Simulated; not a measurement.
# F_i (void) (0) in a 54-atom cell of SrO (Fm-3m), part 2 of 2

How does the lattice of SrO (Fm-3m) respond to F_i (void) at charge 0, and which states lie at the filling edge? The model is a cell of 54 host atoms with 1 F put in.

Plane-wave PAW DFT, r2SCAN; relaxation and single points of a defect supercell.

So far: The starting structure; Relaxing the atoms, r2SCAN.

## Step 2: Relaxing the atoms, r2SCAN (continued)

Level of this step: plane-wave PAW DFT, r2SCAN; relaxation of all atoms of a defect supercell; PAW set soft_1.

The steps of the relaxation:

| step | energy less that of the first step (eV) | largest force component (eV/Å) |
| --- | --- | --- |
| 1 | 0.0000 | 1.5753 |
| 2 | -1.2846 | 0.5661 |
| 3 | -1.5269 | 0.3008 |
| 4 | -1.6007 | 0.2155 |
| 5 | -1.6269 | 0.0815 |
| 6 | -1.6343 | 0.0718 |
| 7 | -1.6387 | 0.0632 |
| 8 | -1.6348 | 0.1381 |
| 9 | -1.6400 | 0.0212 |
| 10 | -1.6404 | 0.0126 |

Relaxation step 8 was tried and not accepted.

The atoms that moved most (Å, from the sites as typed, ahead of the random displacement):

| atom | dx | dy | dz | length |
| --- | --- | --- | --- | --- |
| F55 | -0.219 | 0.204 | -0.221 | 0.372 |
| O20 | -0.189 | 0.210 | -0.191 | 0.341 |
| O30 | -0.095 | -0.153 | 0.152 | 0.236 |
| O8 | 0.151 | -0.153 | -0.095 | 0.235 |
| O26 | 0.145 | 0.100 | 0.145 | 0.228 |
| Sr5 | -0.057 | -0.128 | -0.057 | 0.151 |
| Sr1 | 0.116 | 0.056 | -0.050 | 0.138 |
| Sr23 | -0.049 | 0.054 | 0.115 | 0.136 |

The largest force component ends at 0.0126 eV/Å, within the tolerance of 0.02 eV/Å. The energy fell by 1.64 eV, counted from the randomly displaced start.

Neighbours of F55 at the end:

| atom | distance (Å) |
| --- | --- |
| O20 | 2.204 |
| Sr5 | 2.274 |
| Sr1 | 2.280 |
| Sr23 | 2.280 |
| Sr11 | 2.492 |
| O8 | 2.612 |
| O30 | 2.615 |
| O26 | 2.625 |

## Step 3: Single point

Defect states can disperse in a cell of this size, so the energy is taken again at a 2×2×2 shifted mesh, on the relaxed structure. This run also reports how far each state near the gap is spread, and the spin density at the nuclei.

The sampling is now a 2×2×2 shifted mesh.

File q0_M1.point/input.yaml:

```yaml
crystal:
  checkpoint: "../q0_M1.relax.run"
  host: checkpoint
basis:
  ecutwfc: 500
  xc_grid: 2
hamiltonian:
  xc: r2scan
  pseudopotentials: { kind: paw, paw: { folder: soft_1 } }
kpoints:
  mp_grid: { grid: [2, 2, 2], shift: [0.5, 0.5, 0.5] }
magnetization:
  spin_polarized: true
  initial_magnetization: 1
  spin_locking: { lock_magnetization: hard }
scf:
  occupations: { method: fermi_dirac, width: 0.01 }
  max_iter: 100
output:
  forces: true
  eigenvalues: true
  charged_corrections:
    epsilon: 3.86
    static_epsilon: 21.43
    defect_position: [0.25, 0.25, 0.916667]
  eigenstates: { localisation: true }
  populations: true
  efg: {}
  band_densities: [{ bands: [v1, v1] }, { bands: [c1, c1] }]
  write_density: true
  write_potential: true
  volumetric_format: npy
checkpoint:
  read: "../q0_M1.relax.run"
  write: "../q0_M1.point.run"
  compress: false
  write_wavefunctions: false
  write_every: 100000
```

Run with:

```console
dft run input.yaml --threads 4 --pin off --max-ram 7536MiB --backend cpu --events-out ev --progress --plain --runs-dir out
```

Numbers of over 12 decimals in the logs are rounded to 6 here.

Output:

```text
[...]
crystal.checkpoint: the structure is that of <dir>, a `relax` run, at its step 10: its result, under r2scan at a charge of 0 e; 55 atoms read, 0 with a starting moment; crystal.structure_sha256 for this input is
Sr: output.efg is read without spin–orbit coupling, which moves field gradients at and beside such atoms by some per cent and up to a factor of two; PAW files take it under magnetization.noncollinear and magnetization.spin_orbit
[...]
Crystal: 55 atoms, lattice volume = 927.516 Å³
Basis set: ecut = 500 eV, 23505 PW (Γ), exchange–correlation on 160×160×160 points (8 copies of the dense FFT grid, shifted against one another)
Bands: 275, of which v1, the nominal top of the filled ones, is band 220 counted from 1 (219 counted from 0)
Symmetry: 1 space group operations
[...]
k-points: 4 of 8 (time reversal used)
[...]
Stability of the state it starts from, as read at its close in the collinear treatment: not read, because the mixer in use, unlike msr1, does not test its closes by its own steps (another_mixer); its run was given moments
Starting moments: Σ|m| = 1 μB on 55 of 55 sites; this step starts from the density that it was given
[...]
SCF iter   9: F=-112238.719894 eV  HF=-112238.719894 eV  |F-HF|=1.54e-9  |Δ(HF+E_count)|=   1.27e-7  Δρ=1.40e-6 (↑1.23e-6 ↓1.40e-6)  dr2=4.45e-8  dr2_τ=7.43e-10  dr2_m=5.99e-10  M=1.000 μB ∫|m|=1.156 μB  ethr=2.28e-11  ⟨swp⟩=17.4  Hψ=21353  notcnv=0
SCF 1 converged in 9 iterations: F = -112238.719894 eV  dr2 = 4.45e-8
[...]
this state was not tested for a lower state beside it, because the mixer in use, unlike msr1, does not test its closes by its own steps (another_mixer; see scf.mixing.algorithm and scf.lower_state_search)
SCF converged after 9 iterations
Magnetization: 1.0000 μB (220.0000 up, 219.0000 down)
Absolute magnetization: 1.1554 μB (∫|ρ↑−ρ↓|, with the PAW one-centre terms)
[...]
Per-site moments (μB) at R_I (Å): [(-0.00104618, 0.940452), (0.00165908, 1.038319), (1.0823210232621032e-5, 1.060263), [... 52 left out ...]
Free energy (F): -112238.719894 eV
[...]
Internal energy: -112238.719894 eV  (E = F + TS)
E sigma→0 (E₀):  -112238.719894 eV
Fermi energy:    7.907716 (↑ 9.630362, ↓ 7.907517) eV
[...]
--- Forces (eV/Å), atoms counted from 1 ---
  atom   1  Sr     0.00945275    -0.02355158     0.00535415
  atom   2  O     -0.00350572     0.00497194    -0.00476631
  [... 2 atoms left out ...]
  atom   5  Sr     0.02446856    -0.01075521     0.01539259
  [... 2 atoms left out ...]
  atom   8  O     -0.00529220     0.00438618    -0.01894137
  [... 2 atoms left out ...]
  atom  11  Sr    -0.00413495    -0.00324722    -0.00701072
  [... 8 atoms left out ...]
  atom  20  O      0.01483642    -0.04048289     0.02240191
  [... 2 atoms left out ...]
  atom  23  Sr     0.00712502    -0.01626204     0.01073330
  [... 2 atoms left out ...]
  atom  26  O     -0.00945249    -0.00543668    -0.00786935
  [... 3 atoms left out ...]
  atom  30  O     -0.01692769     0.01140691    -0.01074838
  [... 11 atoms left out ...]
  atom  42  O     -0.00629991    -0.00131913    -0.00513681
  [... 12 atoms left out ...]
  atom  55  F     -0.01579773     0.04504537    -0.00696158
  max |Σ_I F_I| component: 4.55e-3 eV/Å
--- PAW observables at the nuclei: V_zz in 10²¹ V/m², potentials from the cell's mean, atoms counted from 1 ---
  atom   1  Sr V_zz =    -7.201829   η = 0.2781   by run symmetry: allowed
            electrostatic potential = -5511.242149 V   contact ρ = 414135.692842 e/Å³   contact ρ_s (e/Å³): all electrons -0.114821, valence -0.110618
  [... 6 lines on atoms farther from the defect left out ...]
  atom   5  Sr V_zz =    -7.305332   η = 0.2864   by run symmetry: allowed
[...]
atom   8  O  V_zz =    -1.215629   η = 0.3621   by run symmetry: allowed
[...]
atom  11  Sr V_zz =    -2.686471   η = 0.0590   by run symmetry: allowed
[...]
atom  20  O  V_zz =   +20.482744   η = 0.0016   by run symmetry: allowed
[...]
atom  23  Sr V_zz =    -7.217792   η = 0.2792   by run symmetry: allowed
[...]
atom  26  O  V_zz =    -1.262727   η = 0.3232   by run symmetry: allowed
[...]
atom  30  O  V_zz =    -1.215316   η = 0.3566   by run symmetry: allowed
[...]
atom  42  O  V_zz =    -0.304233   η = 0.5972   by run symmetry: allowed
[...]
atom  55  F  V_zz =    +4.750428   η = 0.0090   by run symmetry: allowed
[...]
--- Band table (eV; the first three rows and the last of 8) ---
[...]
[... further k-points left out ...]
--- Löwdin populations: 55 sites ---
  site symbol       q [e]    m [muB]
     0     Sr      8.3144    -0.0033
     1      O      7.3756     0.0016
  [... 2 atoms left out ...]
     4     Sr      8.3139    -0.0034
  [... 2 atoms left out ...]
     7      O      7.3635     0.0195
  [... 2 atoms left out ...]
    10     Sr      8.3280    -0.0005
  [... 8 atoms left out ...]
    19      O      6.9044     0.7862
  [... 2 atoms left out ...]
    22     Sr      8.3145    -0.0033
  [... 2 atoms left out ...]
    25      O      7.3657     0.0159
  [... 3 atoms left out ...]
    29      O      7.3640     0.0187
  [... 11 atoms left out ...]
    41      O      7.3756     0.0013
  [... 12 atoms left out ...]
    54      F      7.7211     0.0954
  spilling = 0.017785 (of n_electrons = 439.000000)
--- Band densities, each state counted as filled ---
  window                                       electrons  max residual (eV)  cut levels
  bands: [v1, v1]                    1.000000 + 1.000000             2.4e-4           0
  bands: [c1, c1]                    1.000000 + 1.000000             2.3e-4           0
```

Wall time 4.4 min (4 threads of Arm Neoverse V2, shared host); peak memory 6.5 GiB; 16 min of CPU time.

The column dr2 measures how far the density is from self-consistency, as an energy; F and HF (Harris–Foulkes) agree once it is small.

Under r2SCAN at a 2×2×2 shifted mesh the largest force component on this structure is 0.05 eV/Å.

From eigenstates.tsv, first k-point; energies on the run's zero. The participation number counts the atoms that a state is spread over, of 55; bands count from 0.

| spin | band | energy (eV) | occupation | participation | largest share on | share |
| --- | --- | --- | --- | --- | --- | --- |
| down | 213 | 7.445 | 1.00 | 17.7 | O30 | 0.13 |
| down | 214 | 7.450 | 1.00 | 20.6 | O8 | 0.09 |
| down | 215 | 7.500 | 1.00 | 16.3 | O30 | 0.12 |
| down | 216 | 7.526 | 1.00 | 12.2 | O26 | 0.22 |
| down | 217 | 7.582 | 1.00 | 9.0 | O26 | 0.27 |
| down | 218 | 7.616 | 1.00 | 7.1 | O8 | 0.27 |
| down | 219 | 8.238 | 0.00 | 2.3 | O20 | 0.65 |
| down | 220 | 11.891 | 0.00 | 49.5 | Sr15 | 0.03 |
| down | 221 | 11.922 | 0.00 | 49.3 | Sr5 | 0.03 |
| down | 222 | 11.982 | 0.00 | 47.9 | Sr39 | 0.03 |
| down | 223 | 12.368 | 0.00 | 48.4 | Sr45 | 0.03 |
| up | 214 | 7.440 | 1.00 | 20.0 | O8 | 0.09 |
| up | 215 | 7.452 | 1.00 | 11.4 | O26 | 0.19 |
| up | 216 | 7.485 | 1.00 | 15.7 | O8 | 0.13 |
| up | 217 | 7.518 | 1.00 | 10.7 | O26 | 0.25 |
| up | 218 | 7.565 | 1.00 | 12.3 | O26 | 0.15 |
| up | 219 | 7.581 | 1.00 | 8.7 | O8 | 0.24 |
| up | 220 | 11.890 | 0.00 | 49.5 | Sr15 | 0.03 |
| up | 221 | 11.914 | 0.00 | 49.3 | Sr11 | 0.03 |
| up | 222 | 11.976 | 0.00 | 47.9 | Sr39 | 0.03 |
| up | 223 | 12.368 | 0.00 | 48.4 | Sr45 | 0.03 |
| up | 224 | 12.381 | 0.00 | 49.8 | Sr3 | 0.03 |

Under r2SCAN at the first k-point of a 2×2×2 shifted mesh, the highest filled state is spin down, spread over 7 of 55 atoms, and the lowest empty one, 0.62 eV above it, is spin down, spread over 2 of 55 atoms.

Valence electrons by atom (Löwdin), nearest atoms first, with the excess over far atoms of the same element, which can also hold differences between inequivalent host sites (the log counts sites from 0):

| atom | distance from the centre (Å) | electrons | excess |
| --- | --- | --- | --- |
| F55 | 0.37 | 7.721 | - |
| Sr11 | 2.12 | 8.328 | -0.002 |
| Sr23 | 2.36 | 8.314 | -0.015 |
| Sr1 | 2.36 | 8.314 | -0.015 |
| Sr5 | 2.38 | 8.314 | -0.016 |
| O26 | 2.46 | 7.366 | -0.008 |
| O30 | 2.47 | 7.364 | -0.010 |
| O8 | 2.47 | 7.363 | -0.010 |

The largest moments in the atoms' spheres: O20 0.70, F55 0.11, O34 0.02, O50 0.02, O32 0.02, O8 0.02 μB.

Contact couplings A = (2/3) μ0 ge μB gN μN ρs / (2S h), for each element's most abundant magnetic isotope:

| atom | isotope | distance from the centre (Å) | contact spin density (e/Å³) | A (MHz) |
| --- | --- | --- | --- | --- |
| F55 | 19F | 0.37 | 0.337 | 210.2 |
| O20 | 17O | 2.57 | 0.781 | -70.1 |
| Sr35 | 87Sr | 4.35 | -0.139 | 4.0 |
| Sr13 | 87Sr | 4.35 | -0.138 | 4.0 |
| Sr31 | 87Sr | 4.36 | -0.134 | 3.9 |
| Sr1 | 87Sr | 2.36 | -0.115 | 3.3 |
| Sr23 | 87Sr | 2.36 | -0.115 | 3.3 |
| Sr5 | 87Sr | 2.38 | -0.113 | 3.3 |
| O34 | 17O | 5.58 | 0.0280 | -2.5 |
| O50 | 17O | 5.58 | 0.0278 | -2.5 |

Spin density in the ac plane at fractional y = 0.250, through the centre, with atoms of F within 0.45 Å of it.

Ten even steps from '0' (0.00 e/Å³) to '9' (0.16 e/Å³), each cell a mean:
```
0000000100000000000000000000000
0000002980000000000000000000000
0000000371000000000000000000000
0000000000000000000000000000000
0000000000000000000000000000000
0000000000000000000000000000000
0000000000000000000000000000000
0000000000000000000000000000000
0000000000000000000000000000000
0000000000000000000000000000000
0000000000000000000000000000000
0000000000000000000000000000000
0000000000000000000000000000000
0000000000000000000000000000000
0000000000000000000000000000000
0000000000000000000000000000000
0000000000000000000000000000000
0000000000000000000000000000000
0000000000000000000000000000000
0000000000000000000000000000000
0000000000000000000000000000000
0000000000000000000000000000000
0000000000000000000000000000000
0000000000000000000000000000000
```
Columns run along a (10.9 Å), rows up along c (10.9 Å). Atoms in or near the plane, at fractional coordinates: F at (0.26, 0.93).

Valence density in the ac plane at fractional y = 0.250, through the centre, with atoms of F within 0.45 Å of it. It is the smooth field of the valence electrons, not physical close to the nuclei.

Ten steps, logarithmic in the rise over the least value, from '_' (0.0 e/Å³) to '@' (4.8 e/Å³), each cell a mean:
```
------::::++####**==::------::..______..--==++==--::______..::
::::::::::==%%@@@@##==::::::::..________..::------::..______..
..--====----**%%@@%%++----====--::________::--======::________
::==++****==--==****==--==++****++::..__..::==******++::..__..
::--++####**==::::--::::--++####**++--::::::--++####**==--::::
======++****++--::::::::::==++****++==--====--==++****++----==
**++======++==--::--====--::--==++==--==++**++==--======----++
++**++--::::::..::--==++++--::..::::::--==****++--::......::==
==++==--::..______::--======::..______..--==++==--::______..::
::------::..________::--------..________..::------::________..
..--==++==::..______..::==++==--::________::--======::________
..--++****++--....__..::++**##**==::..__..::==******++::......
::--++**####++--::::::::==**####**==::::::::--++####**==--::::
==----++****++==--======--==**##**++----====--==++****++----==
**++==----====----==++++==----======--==++**++==--======----++
++**++--::......::--++**++==::::::..::--==****==--::......::==
======--::..______::--==++==::..______..--==++==--::______..::
::--==--::..________..::----::..________..::------::..______..
..--++++++--..______..::==++++--::________::--++++==::________
..--**####**==........::++**##**==::..__..::==**##**++--......
::::++**####++--::::::::==**####**==::::::::--**####**++--::::
------==++**++--::--====--==******++----====--==++****++==--==
++==--::------::::--==++==----====----==++**++==--======--==++
++==--::::--==--::::--==++==--::::..::--++****==--::....::--==
```
Columns run along a (10.9 Å), rows up along c (10.9 Å). Atoms in or near the plane, at fractional coordinates: F at (0.26, 0.93).

Electrostatic potential energy in the ac plane at fractional y = 0.250, through the centre, with atoms of F within 0.45 Å of it. With pseudopotentials it is smooth inside the atoms' cores, unlike the true potential.

Ten even steps from '0' (-22 eV) to '9' (13 eV), each cell a mean:
```
9999995479999999999999999999999
9999993006999999999999888999999
8777787203887777899998766789999
8652368888987523689998641257899
9751026899997510268999751026899
9974225799999742257999975336899
8998666799999986668998998767899
8899888899999998888998899988899
9999999999999999999999999999999
9988999999998899999999889999999
8766688999887667899998766789999
8752247899986313689998642258999
9862015799987300378999751026899
9986325799998642368999975336899
8998766799999976678998998767899
9899988899989998889998899988899
9999999999999999999999999999999
8888899999998889999999888999999
8765578999887667899998766789999
8741147899986313689998641258999
9863015799987300378999740016899
9986546799998742368999975225899
9999877899999986678999998767899
9999999999999999889998899988999
```
Columns run along a (10.9 Å; values clipped at the 3rd and 97th percentile), rows up along c (10.9 Å). Atoms in or near the plane, at fractional coordinates: F at (0.26, 0.93).

From the caveats of place-levels on the r2SCAN run of this state at a 2×2×2 shifted mesh, each cut to its opening words:

- charge 0 (1 μB): its displacements don't fall off away from the defect: farther atoms stand 0.02 Å off the host's places
- charge 0 (1 μB): flagged: stability check not made

## Step 4: Results

| Quantity | Value |
| --- | --- |
| charge | 0 |
| total moment | 1.00 μB, locked in the input |
| energy gained in the first finished relaxation of this state as set up | 1.64 eV, from the start as set up |
| largest displacement from the places given at the start | 0.37 Å |
| neighbours of F55 | O 2.20, Sr 2.27, Sr 2.28, Sr 2.28, Sr 2.49, O 2.61, O 2.61, O 2.62 Å |
| highest filled state at the first k-point | spin down, spread over 7 of 55 atoms |
| lowest empty state at the first k-point | 0.62 eV above it, spin down, spread over 2 of 55 atoms |
| largest moment in an atom's sphere | 0.70 μB on O20 |
| largest contact hyperfine coupling | 210 MHz (19F, F55) |

What this shows: At charge 0 the cell relaxes by 1.64 eV from its start (a figure that depends in part on that start) in its first finished relaxation; after the last one (r2SCAN) atoms stand up to 0.37 Å from the places given at the start; at the first k-point the highest filled state is spread over 7 of 55 atoms and the lowest empty one lies 0.62 eV above it. place-levels (r2SCAN) holds charge 0 at 1 μB, and puts (0/−1) at 0.32 eV above the valence top, with a gap of 3.80 eV. The energy fell by 1.640 eV from the randomly displaced start; against the sites as typed, F55 ends farthest off, by 0.37 Å. Keep in mind: r2SCAN makes the gap too small and tends to spread out bound carriers.

[Logs are printed without paths, hosts, clocks, repeated set-up lines and the standing remarks that a program may print on its own settings, such as how far it seeks lower states.]

[Hosts, paths, dates, database ids (printed as entryN), source tags and the programs' standing remarks are cut or masked in the printed files.]

[A defect's name tells the site on which it was built; relaxed atoms can leave that site.]

[For some hosts the program warned that the k-mesh of the response run may be too coarse for force constants and the static dielectric constant; such warnings are not shown here.]
